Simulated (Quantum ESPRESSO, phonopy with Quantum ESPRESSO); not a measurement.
# KBr (Pm-3m): two roads to the force constants, part 3 of 4

Aim: phonons of KBr (Pm-3m) by perturbation theory and by displaced supercells.

Quantum ESPRESSO 7.5; DFT LDA, scalar-relativistic, plane waves, JTH PAW pseudopotentials.

So far, highest frequency (cm⁻¹): step 7 (interpolated phonon bands) 163. The relaxed cell has a = 3.833 Å (conventional setting).

### Step 8. Density of states

Sums over the zone need many more wavevectors than were solved, so the interpolation is sampled on a dense mesh.

Input file matdyn.in:

```
&input
   asr = 'crystal'
   flfrc = 'x.fc'
   dos = .true.
   fldos = 'x.dos'
   nk1 = 12
   nk2 = 12
   nk3 = 12
   deltaE = 1.0
/
```

On the command line:

```console
$ matdyn.x -in matdyn.in > matdyn.out
```

Numbers of over 12 decimals in the logs are rounded to 6 here.

The program printed:

```text
[banner, memory and clock lines left out]
Program MATDYN v.7.5

 mass for atomic type   1 not given; uses mass from file x.fc
 mass for atomic type   2 not given; uses mass from file x.fc
 Norm of the difference between old and new effective charges:    4.254e-17

 Norm of the difference between old and new force-constants:   1.29784e-05
```

Run time: 1.3 s. Hardware: 1 thread of Intel Xeon 6975P-C (Granite Rapids), shared host.

Numbers from this step:

```yaml
share_of_modes_beyond_3i_cm_minus1_on_the_dense_interpolated_mesh: 0
zero_point_energy_per_atom: 17.36 meV
heat_capacity_at_300_k: 24.49 J/(mol atoms K)
vibrational_entropy_at_300_k: 46.67 J/(mol atoms K)
```

The phonon density of states has structure finer than the step of the table below, so its rows give means over 5 cm⁻¹, whole bins alone (the curve runs from 0 to 163 cm⁻¹). Peaks (cm⁻¹: height): total 54.0: 0.0616, 90.0: 0.167, 95.0: 0.104, 119.0: 0.0757; Br 54.0: 0.0546, 90.0: 0.105, 95.0: 0.0635, 110.0: 0.0260; K 89.0: 0.0640, 108.0: 0.0371, 119.0: 0.0579, 123.0: 0.0506.

Tetrahedra. Phonon density of states against wavenumber; means over each step; values in 1/cm⁻¹/cell:

```csv
wavenumber (cm⁻¹),total,Br,K
5,1.2e-4,8.5e-5,3.9e-5
10,4.9e-4,3.3e-4,1.6e-4
15,0.00141,9.6e-4,4.5e-4
20,0.00263,0.00180,8.3e-4
25,0.00473,0.00327,0.00146
30,0.00752,0.00526,0.00225
35,0.0109,0.00779,0.00315
40,0.0154,0.0112,0.00414
45,0.0220,0.0167,0.00536
50,0.0399,0.0332,0.00667
55,0.0572,0.0505,0.00672
60,0.0456,0.0398,0.00579
65,0.0410,0.0355,0.00549
70,0.0390,0.0333,0.00571
75,0.0441,0.0347,0.00943
80,0.0656,0.0370,0.0286
85,0.101,0.0494,0.0521
90,0.134,0.0783,0.0555
95,0.0885,0.0506,0.0379
100,0.0458,0.0138,0.0320
105,0.0459,0.0150,0.0309
110,0.0529,0.0211,0.0318
115,0.0500,0.0146,0.0354
120,0.0598,0.0135,0.0463
125,0.0573,0.00990,0.0474
130,0.0501,0.00688,0.0432
135,0.0290,0.00251,0.0265
140,0.0227,0.00207,0.0206
145,0.0205,0.00227,0.0182
150,0.0191,0.00253,0.0166
155,0.0176,0.00283,0.0148
160,0.00694,0.00179,0.00515
```

Harmonic thermodynamic functions per atom, summed over the density of states scaled to three modes an atom; melting is ignored. Thermodynamic functions:

```csv
T (K),F_vib (meV/atom),S (J/mol-atom/K),C_V (J/mol-atom/K)
0,17.36,0,0
50,15.97,8.336,14.28
100,8.22,20.97,21.31
200,-22.54,36.84,23.95
300,-66.13,46.67,24.49
400,-118.3,53.75,24.69
500,-177,59.27,24.78
600,-240.8,63.79,24.83
700,-309,67.62,24.86
800,-380.8,70.94,24.88
900,-455.9,73.87,24.89
1000,-533.9,76.5,24.9
```

At 300 K the heat capacity has reached 98 % of the Dulong-Petit value.

### Step 9. Modes with the sum rule

A rigid shift of the crystal must cost nothing, but grids and finite bases break this; the acoustic sum rule is imposed before the matrix is diagonalised again. With Born charges the intensities follow, and the static dielectric tensor.

Input file dynmat.in:

```
&input
   fildyn = 'x.dyn1'
   asr = 'simple'
   fileig = 'dynmat.eig'
   lperm = .true.
/
```

On the command line:

```console
$ dynmat.x -in dynmat.in > dynmat.out
```

The program printed:

```text
[banner, memory and clock lines left out]
Program DYNMAT v.7.5

     Reading Dynamical Matrix from file x.dyn1
     ...Force constants read
     ...epsilon and Z* read
     A direction for q was not specified:TO-LO splitting will be absent

     Polarizability (A^3 units)
     multiply by 0.582855 for Clausius-Mossotti correction
         9.619478    0.000000    0.000000
         0.000000    9.619478    0.000000
         0.000000    0.000000    9.619478

     IR activities are in (D/A)^2/amu units

# mode   [cm-1]    [THz]      IR
    1     -0.00   -0.0000    0.0000
    2     -0.00   -0.0000    0.0000
    3     -0.00   -0.0000    0.0000
    4    106.26    3.1856    1.2647
    5    106.26    3.1856    1.2647
    6    106.26    3.1856    1.2647

Electronic dielectric permittivity tensor (relative, adimensional)
         3.147081    0.000000    0.000000
         0.000000    3.147081    0.000000
         0.000000    0.000000    3.147081

 ... with zone-center polar mode contributions
         7.390167    0.000000    0.000000
         0.000000    7.390167    0.000000
         0.000000    0.000000    7.390167
```

Elapsed: 0.66 s, on 1 thread.

This step gave:

```yaml
mean_static_dielectric_constant: 7.390
```

Unit eigenvectors of the mass-weighted matrix after the sum rule; no LO-TO term. Modes at Γ, with each element's share of the kinetic energy:

```csv
mode,frequency (cm⁻¹),symmetry,K %,Br %
1,0.0,acoustic,33,67
2,0.0,acoustic,33,67
3,0.0,acoustic,33,67
4,106.3,T1u,67,33
5,106.3,T1u,67,33
6,106.3,T1u,67,33
```

Displacements in mode 4 (106.3 cm⁻¹), the largest set to 1:
```
K1   0.00  0.00  1.00
Br2  0.00  0.00 -0.49
```

Degenerate modes summed, no LO-TO term. Lines of the infrared spectrum (strongest = 100):

```csv
position (cm⁻¹),lines merged,label,"IR intensity, relative"
106,3,T1u,100
```

Static dielectric tensor (ions relaxed, fixed cell):

```
7.39 0.00 0.00
0.00 7.39 0.00
0.00 0.00 7.39
```

The rule moves no optical mode by more than 0.1 cm⁻¹.

### Step 10. Sum rules set otherwise: a sum rule for molecules or wires on a crystal

This rule also removes rotations, which suits wires and not a crystal; it is tried to see the harm.

Input file dynmat.in:

```
&input
   fildyn = 'x.dyn1'
   asr = 'one-dim'
   fileig = 'dynmat.eig'
   lperm = .true.
/
```

On the command line:

```console
$ dynmat.x -in dynmat.in > dynmat.out
```

The program printed:

```text
[banner, memory and clock lines left out]
Program DYNMAT v.7.5

     Reading Dynamical Matrix from file x.dyn1
     ...Force constants read
     ...epsilon and Z* read
asr rotation axis in 1D system=    3
     Acoustic Sum Rule: || Z*(ASR) - Z*(orig)|| =    1.696526E+00
     Acoustic Sum Rule: ||dyn(ASR) - dyn(orig)||=    4.488021E-02
     A direction for q was not specified:TO-LO splitting will be absent

     Polarizability (A^3 units)
     multiply by 0.582855 for Clausius-Mossotti correction
         9.619478    0.000000    0.000000
         0.000000    9.619478    0.000000
         0.000000    0.000000    9.619478

     IR activities are in (D/A)^2/amu units

# mode   [cm-1]    [THz]      IR
    1     -0.00   -0.0000    0.0000
    2     -0.00   -0.0000    0.0000
    3      0.00    0.0000    0.0000
    4      0.00    0.0000    0.0000
    5    106.27    3.1859    1.2647
    6    106.27    3.1859    1.2647

Electronic dielectric permittivity tensor (relative, adimensional)
         3.147081    0.000000    0.000000
         0.000000    3.147081    0.000000
         0.000000    0.000000    3.147081

 ... with zone-center polar mode contributions
         5.268151    2.121071   -0.000000
         2.121071    5.268151   -0.000000
        -0.000000   -0.000000    7.389222
```

Wall time 0.65 s (1 thread).

The run ended normally, but on settings that are not sound.

The fault: a sum rule for molecules or wires on a crystal; 1 optical mode is projected out to zero frequency, as if it were a rotation, and the static dielectric tensor is spoilt.

For a crystal the rule has to be 'simple' or 'crystal'.

Zone-centre frequencies as printed; negative means imaginary. Modes:

```csv
mode,frequency (cm⁻¹)
1,0
2,0
3,0
4,0
5,106.3
6,106.3
```

### Step 11. Modes along a direction of q (1 0 0)

A longitudinal polar mode sets up a macroscopic field that stiffens it; the term hangs on the direction from which q goes to zero.

Input file dynmat.in:

```
&input
   fildyn = 'x.dyn1'
   asr = 'simple'
   fileig = 'dynmat.eig'
   q(1) = 1.0
   q(2) = 0.0
   q(3) = 0.0
/
```

On the command line:

```console
$ dynmat.x -in dynmat.in > dynmat.out
```

The program printed:

```text
[banner, memory and clock lines left out]
Program DYNMAT v.7.5

     Reading Dynamical Matrix from file x.dyn1
     ...Force constants read
     ...epsilon and Z* read

     Polarizability (A^3 units)
     multiply by 0.582855 for Clausius-Mossotti correction
         9.619478    0.000000    0.000000
         0.000000    9.619478    0.000000
         0.000000    0.000000    9.619478

     IR activities are in (D/A)^2/amu units

# mode   [cm-1]    [THz]      IR
    1     -0.00   -0.0000    0.0000
    2     -0.00   -0.0000    0.0000
    3     -0.00   -0.0000    0.0000
    4    106.26    3.1856    1.2647
    5    106.26    3.1856    1.2647
    6    162.83    4.8816    1.2647
```

It took 0.66 s on 1 thread.

Numbers from this step:

```yaml
highest_mode_moved_by_the_lo_to_term: 162.8 cm⁻¹
```

Zone-centre frequencies as printed; negative means imaginary. Modes:

```csv
mode,frequency (cm⁻¹)
1,0
2,0
3,0
4,106.3
5,106.3
6,162.8
```

The field moves one mode, from 106 to 163 cm⁻¹; the others stay.

### Step 12. The dispersion under another sum rule (asr all)

The sum rule corrects the force constants themselves, so it can shift branches at any wavevector, low ones most.

Input file matdyn.in:

```
&input
   asr = 'all'
   flfrc = 'x.fc'
   flfrq = 'x.freq'
   flvec = 'x.modes'
   q_in_band_form = .true.
   q_in_cryst_coord = .true.
/
8
  0.0000000   0.0000000   0.0000000   8  ! GAMMA
  0.0000000   0.5000000   0.0000000   8  ! X
  0.5000000   0.5000000   0.0000000   8  ! M
  0.0000000   0.0000000   0.0000000   8  ! GAMMA
  0.5000000   0.5000000   0.5000000   8  ! R
  0.0000000   0.5000000   0.0000000   1  ! X
  0.5000000   0.5000000   0.5000000   8  ! R
  0.5000000   0.5000000   0.0000000   1  ! M
```

On the command line:

```console
$ matdyn.x -in matdyn.in > matdyn.out
```

The program printed:

```text
[banner, memory and clock lines left out]
Program MATDYN v.7.5

 mass for atomic type   1 not given; uses mass from file x.fc
 mass for atomic type   2 not given; uses mass from file x.fc

     WARNING: To use asr = 'all' for infrared-active solids, i.e., solids with nonzero
     Born effective charge, one must set read_lr = .true. in the matdyn.x input. Also,
     the flfrc file must have been constructed with write_lr = .true. in the q2r.x input.
     If the system is infrared inactive and you have nonzero Born effective charge due to
     numerical noise, you can ignore this warning.

 Norm of the difference between old and new effective charges:    4.254e-17

 Huang before:    1   1   1   2,   residual stress:   0.000000
 Huang before:    1   1   1   3,   residual stress:  -0.000000
 Huang before:    1   1   2   2,   residual stress:  -1e-16
 Huang before:    1   1   2   3,   residual stress:   0.000000
 Huang before:    1   1   3   3,   residual stress:   0.000000
 Huang before:    1   2   1   3,   residual stress:   0.000000
 Huang before:    1   2   2   2,   residual stress:   0.000000
 Huang before:    1   2   2   3,   residual stress:   0.000000
 Huang before:    1   2   3   3,   residual stress:   0.000000
 Huang before:    1   3   2   2,   residual stress:   0.000000
 Huang before:    1   3   2   3,   residual stress:   0.000000
 Huang before:    1   3   3   3,   residual stress:  -0.000000
 Huang before:    2   2   2   3,   residual stress:   0.000000
 Huang before:    2   2   3   3,   residual stress:   0.000000
 Huang before:    2   3   3   3,   residual stress:   0.000000

 Norm of the difference between old and new force-constants:   1.29784e-05

   You are using asr="all", please consider citing C. Lin, S. Ponc\'e and N. Marzari, npj Comput Mater 8, 236 (2022).
```

Elapsed: 0.69 s, on 1 thread.

At the labelled points the branches move by no more than 0.1 cm⁻¹. The log warns that this rule wants the long-range part of the force constants stored apart (write_lr, read_lr) in a polar crystal, which was not done.

### Step 13. A changed mass

Force constants don't depend on the masses, so an isotope effect costs no new response.

Input file matdyn.in:

```
&input
   asr = 'crystal'
   flfrc = 'x.fc'
   flfrq = 'x.freq'
   flvec = 'x.modes'
   q_in_band_form = .true.
   q_in_cryst_coord = .true.
   amass(1) = 78.197
   amass(2) = 79.904
/
8
  0.0000000   0.0000000   0.0000000   8  ! GAMMA
  0.0000000   0.5000000   0.0000000   8  ! X
  0.5000000   0.5000000   0.0000000   8  ! M
  0.0000000   0.0000000   0.0000000   8  ! GAMMA
  0.5000000   0.5000000   0.5000000   8  ! R
  0.0000000   0.5000000   0.0000000   1  ! X
  0.5000000   0.5000000   0.5000000   8  ! R
  0.5000000   0.5000000   0.0000000   1  ! M
```

On the command line:

```console
$ matdyn.x -in matdyn.in > matdyn.out
```

The program printed:

```text
[banner, memory and clock lines left out]
Program MATDYN v.7.5

 Norm of the difference between old and new effective charges:    4.254e-17

 Norm of the difference between old and new force-constants:   1.29784e-05
```

The job ended after 0.7 s (1 thread).

Matdyn.x, sum rule crystal. The phonon branches at the labelled points (cm⁻¹):

```csv
point,branch 1,branch 2,branch 3,branch 4,branch 5,branch 6
Γ,0,0,0,87,87,133
halfway,30,30,66,79,79,129
X,58,58,58,58,111,111
halfway,54,56,70,77,102,107
M,49,54,72,72,109,109
halfway,37,52,72,79,99,109
Γ,0,0,0,87,87,133
halfway,57,57,84,91,91,94
R,83,83,83,96,96,96
halfway,69,70,73,77,98,104
X,58,58,58,58,111,111
jump to R,83,83,83,96,96,96
halfway,70,76,76,77,104,104
M,49,54,72,72,109,109
```

The phonon branches as a text plot (rows in cm⁻¹):

```
    130 |****                   *****
    124 |    **                *
    119 |      *              *      *
    113 |       *                                        *
    108 |        ********** **        **             ****     ***
    102 |      *   **     **                     *******    **
     97 |                  ****         *************     **
     91 |     *            *   *      *****      *         *
     86 |**               *     ******  **    **  **        *
     80 |  ***              ****          *  *  **        ***
     75 |    *     *******                 **    ****       *****
     69 |     *    **   *** **        **  *         **       **
     64 |   *  *  *        *  *                      ***      *
     58 |       *****     *             **            ****     **
     53 |  *   *    ******  **       *                          *
     47 |             *****           **
     41 |     *            *  **
     36 | *  *              **
     30 |   *                 **     *
     25 |  *                    ** **
     19 |*                     *
     14 | *                     ** **
      8 |*                      **
      3 |                         *
         Γ      X      M          Γ            R        X|R     M
```

The top of the path falls from 163 to 133 cm⁻¹, a ratio of 0.82; a mode of that atom alone would give 0.71.

### Step 14. Displaced cells

Forces on all atoms of a supercell with one atom moved give a row of the force constants; symmetry keeps the number of cells small.

phonopy's generate_displacements, with the cell and distance of the script printed below, gave the displaced supercells; each was written as a pw.x input.

Input file disp-001.in:

```
&control
   calculation = 'scf'
   prefix = 'x'
   outdir = './tmp'
   pseudo_dir = './pseudo'
   tprnfor = .true.
/
&system
   ibrav = 0
   nat = 16
   ntyp = 2
   ecutwfc = 40.0
   ecutrho = 200.0
   occupations = 'fixed'
   nbnd = 66
/
&electrons
   conv_thr = 1.0d-10
   mixing_beta = 0.7
   electron_maxstep = 100
/
ATOMIC_SPECIES
 K      39.0983  K.upf
 Br     79.9040  Br.upf
CELL_PARAMETERS angstrom
     7.665391298    0.000000000    0.000000000
     0.000000000    7.665391298    0.000000000
     0.000000000    0.000000000    7.665391298
ATOMIC_POSITIONS crystal
 K      0.003913695   0.000000000   0.000000000
 K      0.500000000   0.000000000   0.000000000
 K      0.000000000   0.500000000   0.000000000
 K      0.500000000   0.500000000   0.000000000
 K      0.000000000   0.000000000   0.500000000
 K      0.500000000   0.000000000   0.500000000
 K      0.000000000   0.500000000   0.500000000
 K      0.500000000   0.500000000   0.500000000
 Br     0.250000000   0.250000000   0.250000000
 Br     0.750000000   0.250000000   0.250000000
 Br     0.250000000   0.750000000   0.250000000
 Br     0.750000000   0.750000000   0.250000000
 Br     0.250000000   0.250000000   0.750000000
 Br     0.750000000   0.250000000   0.750000000
 Br     0.250000000   0.750000000   0.750000000
 Br     0.750000000   0.750000000   0.750000000
K_POINTS automatic
 3 3 3 0 0 0
```

On the command line:

```console
$ OMP_NUM_THREADS=1 pw.x -in disp-001.in > disp-001.out
```

The program printed:

```text
[banners, grids, parts of the stress and lines that vanish by symmetry left out]
[banner, memory and clock lines left out]
Program PWSCF v.7.5

[...]
kinetic-energy cutoff     =      40.0000  Ry
     charge density cutoff     =     200.0000  Ry
     scf convergence threshold =      1.0E-10
[...]
Exchange-correlation= SLA PW NOGX NOGC
                           (   1   4   0   0   0   0   0)
[...]
8 Sym. Ops. (no inversion) found
[...]
number of k points=     6
[...]
c_bands:  1 eigenvalues not converged
     c_bands:  1 eigenvalues not converged
[...]
c_bands:  1 eigenvalues not converged
[...]
End of self-consistent calculation
[...]
highest occupied, lowest unoccupied level (ev):     3.4315    7.4414
!    total energy              =   -2462.53688241 Ry
[...]
convergence has been achieved in  14 iterations
[...]
atom    1 type  1   force =    -0.00197298    0.00000000    0.00000000
     atom    2 type  1   force =     0.00085341    0.00000000    0.00000000
     atom    3 type  1   force =    -0.00026360    0.00000000    0.00000000
     atom    4 type  1   force =     0.00018944    0.00000000    0.00000000
     atom    5 type  1   force =    -0.00026360    0.00000000    0.00000000
     atom    6 type  1   force =     0.00018944    0.00000000    0.00000000
     atom    7 type  1   force =    -0.00020390    0.00000000    0.00000000
     atom    8 type  1   force =     0.00019936    0.00000000    0.00000000
     atom    9 type  2   force =     0.00016597    0.00013532    0.00013532
     atom   10 type  2   force =     0.00015214   -0.00011990   -0.00011990
     atom   11 type  2   force =     0.00016597   -0.00013532    0.00013532
     atom   12 type  2   force =     0.00015214    0.00011990   -0.00011990
     atom   13 type  2   force =     0.00016597    0.00013532   -0.00013532
     atom   14 type  2   force =     0.00015214   -0.00011990    0.00011990
     atom   15 type  2   force =     0.00016597   -0.00013532   -0.00013532
     atom   16 type  2   force =     0.00015214    0.00011990    0.00011990
     Total force =     0.002319     Total SCF correction =     0.000001

     XML data file, charge density, pseudopotentials, collected wavefunctions
```

Wall time 2 min (1 thread).

### Step 15. Displaced cells

disp-002.in, as its differences from disp-001.in of step 14:

```diff
@@ -29,3 +29,3 @@
 ATOMIC_POSITIONS crystal
- K      0.003913695   0.000000000   0.000000000
+ K      0.000000000   0.000000000   0.000000000
  K      0.500000000   0.000000000   0.000000000
@@ -37,3 +37,3 @@
  K      0.500000000   0.500000000   0.500000000
- Br     0.250000000   0.250000000   0.250000000
+ Br     0.253913695   0.250000000   0.250000000
  Br     0.750000000   0.250000000   0.250000000
```

On the command line:

```console
$ OMP_NUM_THREADS=1 pw.x -in disp-002.in > disp-002.out
```

The program printed:

```text
[banners, grids, parts of the stress and lines that vanish by symmetry left out]
[banner, memory and clock lines left out]
Program PWSCF v.7.5

[...]
kinetic-energy cutoff     =      40.0000  Ry
     charge density cutoff     =     200.0000  Ry
     scf convergence threshold =      1.0E-10
[...]
Exchange-correlation= SLA PW NOGX NOGC
                           (   1   4   0   0   0   0   0)
[...]
8 Sym. Ops. (no inversion) found ( 6 have fractional translation)
[...]
number of k points=     6
[...]
c_bands:  1 eigenvalues not converged
     c_bands:  1 eigenvalues not converged
[...]
c_bands:  1 eigenvalues not converged
     c_bands:  1 eigenvalues not converged
[...]
End of self-consistent calculation
[...]
highest occupied, lowest unoccupied level (ev):     3.4312    7.4413
[...]
atom    3 type  1   force =     0.00015106   -0.00011909    0.00011909
     atom    4 type  1   force =     0.00016704    0.00013635   -0.00013635
     atom    5 type  1   force =     0.00015106    0.00011909   -0.00011909
     atom    6 type  1   force =     0.00016704   -0.00013635    0.00013635
     atom    7 type  1   force =     0.00015106   -0.00011909   -0.00011909
     atom    8 type  1   force =     0.00016704    0.00013635    0.00013635
     atom    9 type  2   force =    -0.00231232    0.00000000    0.00000000
     atom   10 type  2   force =     0.00121386    0.00000000    0.00000000
     atom   11 type  2   force =    -0.00018109    0.00000000    0.00000000
     atom   12 type  2   force =     0.00007090    0.00000000    0.00000000
     atom   13 type  2   force =    -0.00018109    0.00000000    0.00000000
     atom   14 type  2   force =     0.00007090    0.00000000    0.00000000
     atom   15 type  2   force =    -0.00005483    0.00000000    0.00000000
     atom   16 type  2   force =     0.00010123    0.00000000    0.00000000
     Total force =     0.002716     Total SCF correction =     0.000002

     XML data file, charge density, pseudopotentials, collected wavefunctions


[key lines of the parts left out:]
!    total energy              =   -2462.53687279 Ry
convergence has been achieved in  14 iterations
```

The job ended after 2 min (1 thread).

[end of part 3 of 4]

[Host names and launcher messages were left out of these logs when they were recorded.]

[Logs are printed without paths, hosts, clocks, repeated set-up lines and the standing remarks that a program may print on its own settings, such as how far it seeks lower states.]

[Hosts, paths, dates, database ids (printed as entryN), source tags and the programs' standing remarks are cut or masked in the printed files.]
